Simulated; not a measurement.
# V_O in MgO (Fm-3m), charge +1

Aim: the structure, spin and electronic states of V_O in MgO (Fm-3m) with charge +1. The model is a cell of 72 host atoms with 1 O taken out.

Program: an electronic-structure code. Level of theory: plane-wave PAW DFT, PBEsol; relaxation of all atoms of a supercell at fixed charge in a uniform background; PAW set soft_1. Results are calculated unless marked as measured.

## 1. The structure

The cell holds 71 atoms: 36 Mg and 35 O. Its edges and angles: a = 8.941 Å, b = 8.941 Å, c = 11.921 Å, α = 60.0°, β = 60.0°, γ = 60.0°. It derives from MgO (space group Fm-3m). Nearest the centre at fractional (0.500, 0.500, 0.625): Mg60 at 2.11 Å, Mg44 at 2.11 Å, Mg46 at 2.11 Å, Mg62 at 2.11 Å, Mg38 at 2.11 Å, Mg68 at 2.11 Å, O30 at 2.98 Å, O14 at 2.98 Å. The cell carries charge +1.

As a file:

```xyz
71
Lattice="0.0000 6.3223 6.3223 6.3223 0.0000 6.3223 8.4297 8.4297 0.0000" Properties=species:S:1:pos:R:3 pbc="T T T"
Mg    0.0000    0.0000    0.0000
O     2.1075    2.1075    2.1075
Mg    2.1074    2.1074    0.0000
O     4.2149    4.2149    2.1075
Mg    4.2149    4.2149    0.0000
O     6.3223    6.3223    2.1075
Mg    6.3223    6.3223    0.0000
O     8.4298    8.4298    2.1075
Mg    2.1074    0.0000    2.1074
O     4.2149    2.1075    4.2149
Mg    4.2148    2.1074    2.1074
O     6.3223    4.2149    4.2149
Mg    6.3223    4.2149    2.1074
O     8.4297    6.3223    4.2149
Mg    8.4297    6.3223    2.1074
O    10.5372    8.4298    4.2149
Mg    4.2149    0.0000    4.2149
O     6.3223    2.1075    6.3223
Mg    6.3223    2.1074    4.2149
O     8.4297    4.2149    6.3223
Mg    8.4298    4.2149    4.2149
O    10.5371    6.3223    6.3223
Mg   10.5372    6.3223    4.2149
O    12.6446    8.4298    6.3223
Mg    0.0000    2.1074    2.1074
O     2.1075    4.2149    4.2149
Mg    2.1074    4.2148    2.1074
O     4.2149    6.3223    4.2149
Mg    4.2149    6.3223    2.1074
O     6.3223    8.4297    4.2149
Mg    6.3223    8.4297    2.1074
O     8.4298   10.5372    4.2149
Mg    2.1074    2.1074    4.2148
O     4.2149    4.2149    6.3223
Mg    4.2148    4.2148    4.2148
O     6.3223    6.3223    6.3223
Mg    6.3223    6.3223    4.2148
Mg    8.4297    8.4297    4.2148
O    10.5372   10.5372    6.3223
Mg    4.2149    2.1074    6.3223
O     6.3223    4.2149    8.4297
Mg    6.3223    4.2148    6.3223
O     8.4297    6.3223    8.4297
Mg    8.4298    6.3223    6.3223
O    10.5371    8.4297    8.4297
Mg   10.5372    8.4297    6.3223
O    12.6446   10.5372    8.4297
Mg    0.0000    4.2149    4.2149
O     2.1075    6.3223    6.3223
Mg    2.1074    6.3223    4.2149
O     4.2149    8.4297    6.3223
Mg    4.2149    8.4298    4.2149
O     6.3223   10.5371    6.3223
Mg    6.3223   10.5372    4.2149
O     8.4298   12.6446    6.3223
Mg    2.1074    4.2149    6.3223
O     4.2149    6.3223    8.4297
Mg    4.2148    6.3223    6.3223
O     6.3223    8.4297    8.4297
Mg    6.3223    8.4298    6.3223
O     8.4297   10.5371    8.4297
Mg    8.4297   10.5372    6.3223
O    10.5372   12.6446    8.4297
Mg    4.2149    4.2149    8.4298
O     6.3223    6.3223   10.5371
Mg    6.3223    6.3223    8.4298
O     8.4297    8.4297   10.5371
Mg    8.4298    8.4298    8.4298
O    10.5371   10.5371   10.5371
Mg   10.5372   10.5372    8.4298
O    12.6446   12.6446   10.5371
```

Screening for the image-charge correction: ε∞ = 3.24, ε0 = 10.37, computed on the host (DFPT, PBEsol).

The cell's shortest repeat is 8.9 Å.

The total moment is held at 1 μB.

## 2. Geometry, PBEsol

Random displacements of about 0.04 Å break the site symmetry at the start, so that the relaxation can reach a distorted minimum if there is one. Forces are taken at one point at (¼, ¼, ¼). The cell holds 1 electron fewer than the neutral one, with a uniform background that keeps it neutral on the whole. The electron count is odd, so at least one spin is unpaired; this run locks the moment at 1 μB.

Input file qp1_M1.relax/input.yaml:

```yaml
crystal:
  lattice:
    - [0.0, 2.10743285, 2.10743285]
    - [2.10743285, 0.0, 2.10743285]
    - [2.10743285, 2.10743285, 0.0]
  atoms:
    - { symbol: Mg, position: [0.0, 0.0, 0.0] }
    - { symbol: O, position: [0.5, 0.5, 0.5] }
  supercell: [3, 3, 4]
  defects: [{ vacancy: 37 }]
total_charge: 1
basis:
  ecutwfc: 420
  xc_grid: 2
hamiltonian:
  xc: pbesol
  pseudopotentials: { kind: paw, paw: { folder: soft_1 }, xc_functional: pbe }
kpoints:
  mp_grid: { grid: [1, 1, 1], shift: [0.25, 0.25, 0.25] }
magnetization:
  spin_polarized: true
  initial_magnetization: 1
  spin_locking: { lock_magnetization: hard }
scf:
  occupations: { method: fixed }
  max_iter: 80
output:
  forces: true
  charged_corrections:
    epsilon: 3.24
    static_epsilon: 10.37
    defect_position: [0.5, 0.5, 0.625]
relax:
  f_tol: 0.015
  max_steps: 60
  random_displacement: { amplitude: 0.04, seed: 1252 }
checkpoint:
  write: "../qp1_M1.relax.run"
  compress: false
  write_wavefunctions: true
  write_every: 100000
```

The run is started by

```
$ dft run input.yaml --threads 32 --pin off --max-ram 84787MiB --backend cuda --events-out ev --progress --plain --runs-dir out --max-vram 78GiB
```

Numbers of over 12 decimals in the logs are rounded to 6 here.

The program printed:

```text
[... repeated set-up lines and file paths are left out, and long positions are rounded to six places ...]
Engine: dft, aarch64-unknown-linux-gnu
Pseudopotentials: kind: paw
Pseudopotential: Mg, paw, valence charge 10, recommended cutoff 420 eV (normal), soft_1/Mg.paw
Pseudopotential: O, paw, valence charge 6, recommended cutoff 420 eV (normal), soft_1/O.paw
Functional definition: PBEsol
  exchange = pbesol_x
  correlation = pbesol_c
[...]
Crystal: 71 atoms, lattice volume = 673.897 Å³
Basis set: ecut = 420 eV, 13123 PW (Γ), exchange–correlation on 120×120×160 points (8 copies of the dense FFT grid, shifted against one another)
Bands: 356, of which v1, the nominal top of the filled ones, is band 285 counted from 1 (284 counted from 0)
Symmetry: 1 space group operations
k-points: 1
Non-local potential: Mg, projectors of the file, l = 0: 3, l = 1: 2, l = 2: 1
Non-local potential: O, projectors of the file, l = 0: 2, l = 1: 2, l = 2: 1
PAW form: soft (Blöchl's): semilocal exchange-correlation on the pseudo side does not see the compensation charge
PAW frozen core: Mg, regenerated for the run's functional, and the local potential with it (the file was generated under x = pbe(κ = 0.804, μ = 0.219515), c = pbe(β = 0.066725))
PAW frozen core: O, regenerated for the run's functional, and the local potential with it (the file was generated under x = pbe(κ = 0.804, μ = 0.219515), c = pbe(β = 0.066725))
PAW one-centre angular grid: Mg, 110 points (default); XC on 64 Gauss nodes
PAW one-centre angular grid: O, 110 points (default); XC on 64 Gauss nodes
Initial density: superposition of atomic densities (chi_scale 0.1, normalization cell, long waves kept (reshape's long-wave potential 0.38 eV rms))
Starting moments: Σ|m| = 1 μB on 71 of 71 sites
Initial wavefunctions: pseudopotential atomic-orbital guess
[...]
Functional: x = pbesol(κ = 0.804, μ = 0.123457), c = pbesol(β = 0.046)
SCF iter   1: F=—  HF=-88576.170527 eV  |Δ(HF+E_count)|=         —  Δρ=3.88e-2 (↑3.60e-2 ↓3.88e-2)  dr2=1.94e1  dr2_m=7.28e-2  M=1.000 μB ∫|m|=1.046 μB  Hψ=2336
preconditioner: auto → Resta (q_TF=auto, 2.652 Å⁻¹)  ε∞=3.4  [insulator: Δε(μ)=0.911 eV  Ē_g=15.445 eV  n_scr=214 (ndim 8)  ℏωp=24.0 eV  f_vac=0.000  ε∞_Penn≈3.4]
spin=Collinear: Resta preconditioning applied to the charge; magnetization (m = ρ↑ − ρ↓) channel mixes plain (no charge-response kernel on spin).
SCF iter   2: F=—  HF=-88574.570187 eV  |Δ(HF+E_count)|=    1.60e0  Δρ=2.65e-2 (↑2.46e-2 ↓2.65e-2)  dr2=9.84e0  dr2_m=4.12e-2  M=1.000 μB ∫|m|=1.048 μB  Hψ=766
[...]
SCF iter   8: F=-88575.140598 eV  HF=-88575.140597 eV  |Δ(HF+E_count)|=   1.12e-5  Δρ=1.19e-5 (↑1.14e-5 ↓1.19e-5)  dr2=2.15e-6  dr2_m=9.23e-9  M=1.000 μB ∫|m|=1.050 μB  Hψ=1859
SCF 1 converged in 8 iterations: F = -88575.140598 eV  dr2 = 2.15e-6
  greatest PAW one-centre occupation: 1.000 electrons in one spin orbital (limit 2), on the Mg atom at site 55 (counted from 0), in its partial waves of l = 0
relax step   1: F+E_penalty+E_count = -88575.14059756 eV  Δ(F+E_penalty+E_count) = +0.000e0 eV  max|allowed force component| = 2.172e0 eV/Å  Δτ_max = 0.0000 Å  (8 SCF iters, dr2 threshold 5.63e-6 eV, accepted)
[... the SCF cycles and remarks between the steps are left out from here to the last step ...]
relax step   2: F+E_penalty+E_count = -88576.19810813 eV  Δ(F+E_penalty+E_count) = -1.058e0 eV  max|allowed force component| = 6.895e-1 eV/Å  Δτ_max = 0.1243 Å  (6 SCF iters, dr2 threshold 1.00e-4 eV, accepted)
relax step   3: F+E_penalty+E_count = -88576.52132258 eV  Δ(F+E_penalty+E_count) = -3.232e-1 eV  max|allowed force component| = 2.989e-2 eV/Å  Δτ_max = 0.0512 Å  (5 SCF iters, dr2 threshold 2.97e-5 eV, accepted)
relax step   4: F+E_penalty+E_count = -88576.52132842 eV  Δ(F+E_penalty+E_count) = -5.849e-6 eV  max|allowed force component| = 2.994e-2 eV/Å  Δτ_max = 0.0000 Å  (4 SCF iters, accepted)
[...]
SCF iter   1: F=—  HF=-88576.520677 eV  |Δ(HF+E_count)|=         —  Δρ=1.60e-4 (↑1.50e-4 ↓1.60e-4)  dr2=4.21e-4  dr2_m=1.25e-6  M=1.000 μB ∫|m|=1.045 μB  Hψ=1331
[...]
SCF iter   2: F=—  HF=-88576.520676 eV  |Δ(HF+E_count)|=   6.85e-7  Δρ=1.16e-4 (↑1.09e-4 ↓1.16e-4)  dr2=2.19e-4  dr2_m=6.17e-7  M=1.000 μB ∫|m|=1.045 μB  Hψ=760
SCF iter   3: F=—  HF=-88576.520644 eV  |Δ(HF+E_count)|=   3.24e-5  Δρ=1.74e-5 (↑1.69e-5 ↓1.74e-5)  dr2=5.77e-6  dr2_m=7.30e-9  M=1.000 μB ∫|m|=1.045 μB  Hψ=1074
SCF iter   4: F=—  HF=-88576.522126 eV  |Δ(HF+E_count)|=   1.48e-3  Δρ=5.92e-6 (↑5.88e-6 ↓5.92e-6)  dr2=5.06e-7  dr2_m=4.06e-9  M=1.000 μB ∫|m|=1.045 μB  Hψ=859
SCF iter   5: F=-88576.522127 eV  HF=-88576.522127 eV  |Δ(HF+E_count)|=   1.84e-7  Δρ=1.48e-6 (↑1.39e-6 ↓1.48e-6)  dr2=4.24e-8  dr2_m=2.13e-10  M=1.000 μB ∫|m|=1.045 μB  Hψ=1926
SCF 5 converged in 5 iterations: F = -88576.522127 eV  dr2 = 4.24e-8
relax step   5: F+E_penalty+E_count = -88576.52212662 eV  Δ(F+E_penalty+E_count) = -7.982e-4 eV  max|allowed force component| = 2.967e-3 eV/Å  Δτ_max = 0.0034 Å  (5 SCF iters, accepted)
[...]
NSCF: frozen V_eff on 1 k-points
the band table was solved once a step of the walk had ended and its energy, with any forces and stress, was formed, with the checks that follow a solve (3181 applications of the Hamiltonian). They found nothing against the state; [...]
SCF converged after 5 iterations
Magnetization: 1.0000 μB (285.0000 up, 284.0000 down)
Absolute magnetization: 1.0386 μB (∫|ρ↑−ρ↓|, with the PAW one-centre terms)
Spin contamination: 0.0023 ħ² per cell (⟨S²⟩ above its minimum at these occupations)
Per-site moments (μB) at R_I (Å): [(4.935844873847963e-5, 0.865068), (0.000380138, 0.866193), (4.936148124426506e-5, 0.865049), [... 6 left out ...]
Free energy (F): -88576.522127 eV
Harris-Foulkes:  -88576.522127 eV  (|F-HF|=1.68e-8)
Internal energy: -88576.522127 eV  (E = F + TS)
E sigma→0 (E₀):  -88576.522127 eV
Fermi energy:    9.676407 (↑ 9.676407, ↓ 7.741585) eV
--- Per-component energies (eV) ---
  E_band       = -10634.916408
  E_kinetic    = 8555.478225
  E_local      = -61509.021459  (includes V_loc(G=0)·N_el)
  E_nonlocal   = 8861.252613
  E_hartree    = 20479.587644
  E_xc         = -3495.701049
  E_vxc        = -4502.850345  (∫ρ·V_xc dr)
  E_paw        = -15909.536916  (= ΣΔE_a)
  E_vpaw       = -2998.980077  (= ΣTr[D̂ρ^β])
  E_aug_tail   = 0.025387  (compensation charges beyond the density's cutoff)
  E_ewald      = -45561.960692
  E_core_change = 3.354121  (= ΣΔE_core)
  E_smearing   = -0.000000  (= −TS)
  E_closure    = -0.000000  (closes the sum)
  E_deformation_potential = 18.095669  (in the stress; not in F)
  Σ components = -88576.522127   (vs F -88576.522127, Δ=0.00e0)
--- Forces (eV/Å), atoms counted from 1 ---
  atom   1  Mg     0.00014258     0.00049537    -0.00026702
  atom   2  O      0.00020034     0.00045607    -0.00008889
  [... 4 atoms left out ...]
  [... 65 more lines of this table ...]
  max |Σ_I F_I| component: 1.34e-4 eV/Å
--- Charged-cell corrections in eV (Makov–Payne, q = +1.000 e, ε = 10.370) ---
  F (periodic)     = -88576.522127  (uncorrected; the corrections below are reported, never added to it)
  E_corr1          = +0.225087  (monopole, q²α_M/2εL)
  F Makov-Payne    = -88576.297039  (F + E_corr1; no measured alignment; for a localised charge, not one spread in a band: unchecked)
  no potential alignment in this run, which stands beside a crystal: run the host's input off dft write-host-input, and read the two finished runs by dft place-levels (neither reads a slab, a wire or a sheet, whose cell leaves a vacuum)
--- Band table (eV) ---
  k-point 0 ↑: bands = ["-64.2462", "-64.2457", "-64.2349", "-64.2342", "-64.2337", "-64.2329", "-64.0513", "-64.0499", "-64.0494", [... rest cut ...]
  k-point 0 ↓: bands = ["-64.2377", "-64.2372", "-64.2261", "-64.2255", "-64.2249", "-64.2242", "-64.0508", "-64.0494", "-64.0489", [... rest cut ...]
--- Relaxed structure (5 steps of the walk, 5 accepted, 0 SCFs on fresh bases) ---
  F+E_penalty+E_count = -88576.52212662 eV   max|allowed force component| = 2.967e-3 eV/Å
  atoms:
    - { symbol: Mg, position: [-0.000232, -0.000451, 0.001208] }
    - { symbol: O, position: [0.167597, 0.167372, 0.123829] }
    [... 4 atoms left out ...]
  [... 65 more lines of this table ...]
```

The job ended after 4.3 s (1 × NVIDIA GB200 with 32 threads of Arm Neoverse V2, shared host; peak memory 1.5 GiB).

Relaxation path:

| step | energy less that of the first step (eV) | largest force component (eV/Å) |
| --- | --- | --- |
| 1 | 0.0000 | 2.1720 |
| 2 | -1.0575 | 0.6895 |
| 3 | -1.3807 | 0.0299 |
| 4 | -1.3807 | 0.0299 |
| 5 | -1.3815 | 0.0030 |

The atoms that moved most (Å, from the sites as typed, ahead of the random displacement, the mean shift of all atoms taken out):

| atom | dx | dy | dz | length |
| --- | --- | --- | --- | --- |
| Mg60 | -0.104 | -0.002 | 0.003 | 0.104 |
| Mg44 | -0.002 | -0.104 | 0.003 | 0.104 |
| Mg46 | 0.104 | 0.002 | -0.003 | 0.104 |
| Mg62 | 0.002 | 0.104 | -0.003 | 0.104 |
| Mg38 | 0.002 | 0.002 | -0.102 | 0.102 |
| Mg68 | -0.002 | -0.002 | 0.102 | 0.102 |
| O36 | 0.021 | 0.021 | 0.000 | 0.030 |
| O39 | -0.021 | -0.021 | 0.000 | 0.030 |

The largest force component ends at 0.0030 eV/Å, within the tolerance of 0.015 eV/Å. The energy fell by 1.38 eV, counted from the randomly displaced start.

Neighbours of the ideal centre at the end:

| atom | distance (Å) |
| --- | --- |
| Mg38 | 2.206 |
| Mg44 | 2.209 |
| Mg60 | 2.211 |
| Mg46 | 2.211 |
| Mg68 | 2.212 |
| Mg62 | 2.213 |
| O36 | 2.949 |
| O16 | 2.949 |
| O32 | 2.950 |
| O43 | 2.951 |
| O39 | 2.952 |
| O59 | 2.953 |
| O14 | 2.953 |
| O30 | 2.954 |
| O22 | 2.955 |
| O53 | 2.957 |

## 3. A series in cutoff

Input file qp1_M1.e250/input.yaml:

```yaml
crystal:
  checkpoint: "../qp1_M1.relax.run"
  host: checkpoint
total_charge: 1
basis:
  ecutwfc: 250
  xc_grid: 2
hamiltonian:
  xc: pbesol
  pseudopotentials: { kind: paw, paw: { folder: soft_1 }, xc_functional: pbe }
kpoints:
  mp_grid: { grid: [1, 1, 1], shift: [0.25, 0.25, 0.25] }
magnetization:
  spin_polarized: true
  initial_magnetization: 1
  spin_locking: { lock_magnetization: hard }
scf:
  occupations: { method: fixed }
  max_iter: 80
output:
  forces: true
  charged_corrections:
    epsilon: 3.24
    static_epsilon: 10.37
    defect_position: [0.5, 0.5, 0.625]
  eigenvalues: true
checkpoint:
  write: "../qp1_M1.e250.run"
  compress: false
  write_wavefunctions: false
  write_every: 100000
```

Single points on the same structure, on 1 × NVIDIA GB200 with 32 threads of Arm Neoverse V2, shared host:

| setting | threads | energy less the last (eV) | largest force (eV/Å) | SCF cycles | time | peak memory (GiB) |
| --- | --- | --- | --- | --- | --- | --- |
| ecutwfc 250 | 32 | 62.9095 | 0.019 | 10 | 1.9 s | 1.2 |
| ecutwfc 300 | 32 | 13.1866 | 0.018 | 10 | 3.5 s | 1.2 |
| ecutwfc 350 | 32 | 2.2337 | 0.004 | 10 | 2.1 s | 1.3 |
| ecutwfc 420 | 32 | 0.1467 | 0.003 | 10 | 1.8 s | 1.3 |
| ecutwfc 500 | 32 | 0.0214 | 0.003 | 10 | 2 s | 1.4 |
| ecutwfc 600 | 32 | 0.0082 | 0.003 | 10 | 2 s | 1.5 |
| ecutwfc 750 | 32 | 0.0000 | 0.003 | 10 | 1.9 s | 1.6 |

## 4. What came out

```
charge                                                                 : +1
total moment                                                           : 1.00 μB, locked in the input
energy gained in the first finished relaxation of this state as set up : 1.38 eV, from the randomly displaced start
largest displacement from the ideal sites                              : 0.10 Å
atoms nearest to the centre                                            : Mg 2.21, Mg 2.21, Mg 2.21, Mg 2.21, Mg 2.21, Mg 2.21 Å
```

In words: At charge +1 the cell relaxes by 1.38 eV from its start (a figure that depends in part on that start) in its first finished relaxation; after the last one (PBEsol) atoms stand up to 0.10 Å from the ideal sites. The energy fell by 1.382 eV from the randomly displaced start; against the sites as typed, Mg60 ends farthest off, by 0.10 Å, once the mean shift is taken out. The character of the states at the filling edge was not obtained, because no run with that analysis finished for this charge. Limits: one k-point off the zone centre stands for the whole zone; the images are only 8.9 Å apart; PBEsol makes the gap too small and tends to spread out bound carriers.

[Logs are printed without paths, hosts, clocks, repeated set-up lines and the standing remarks that a program may print on its own settings, such as how far it seeks lower states.]

[Hosts, paths, dates, database ids (printed as entryN), source tags and the programs' standing remarks are cut or masked in the printed files.]

[A defect's name tells the site on which it was built; relaxed atoms can leave that site.]

[For some hosts the program warned that the k-mesh of the response run may be too coarse for force constants and the static dielectric constant; such warnings are not shown here.]
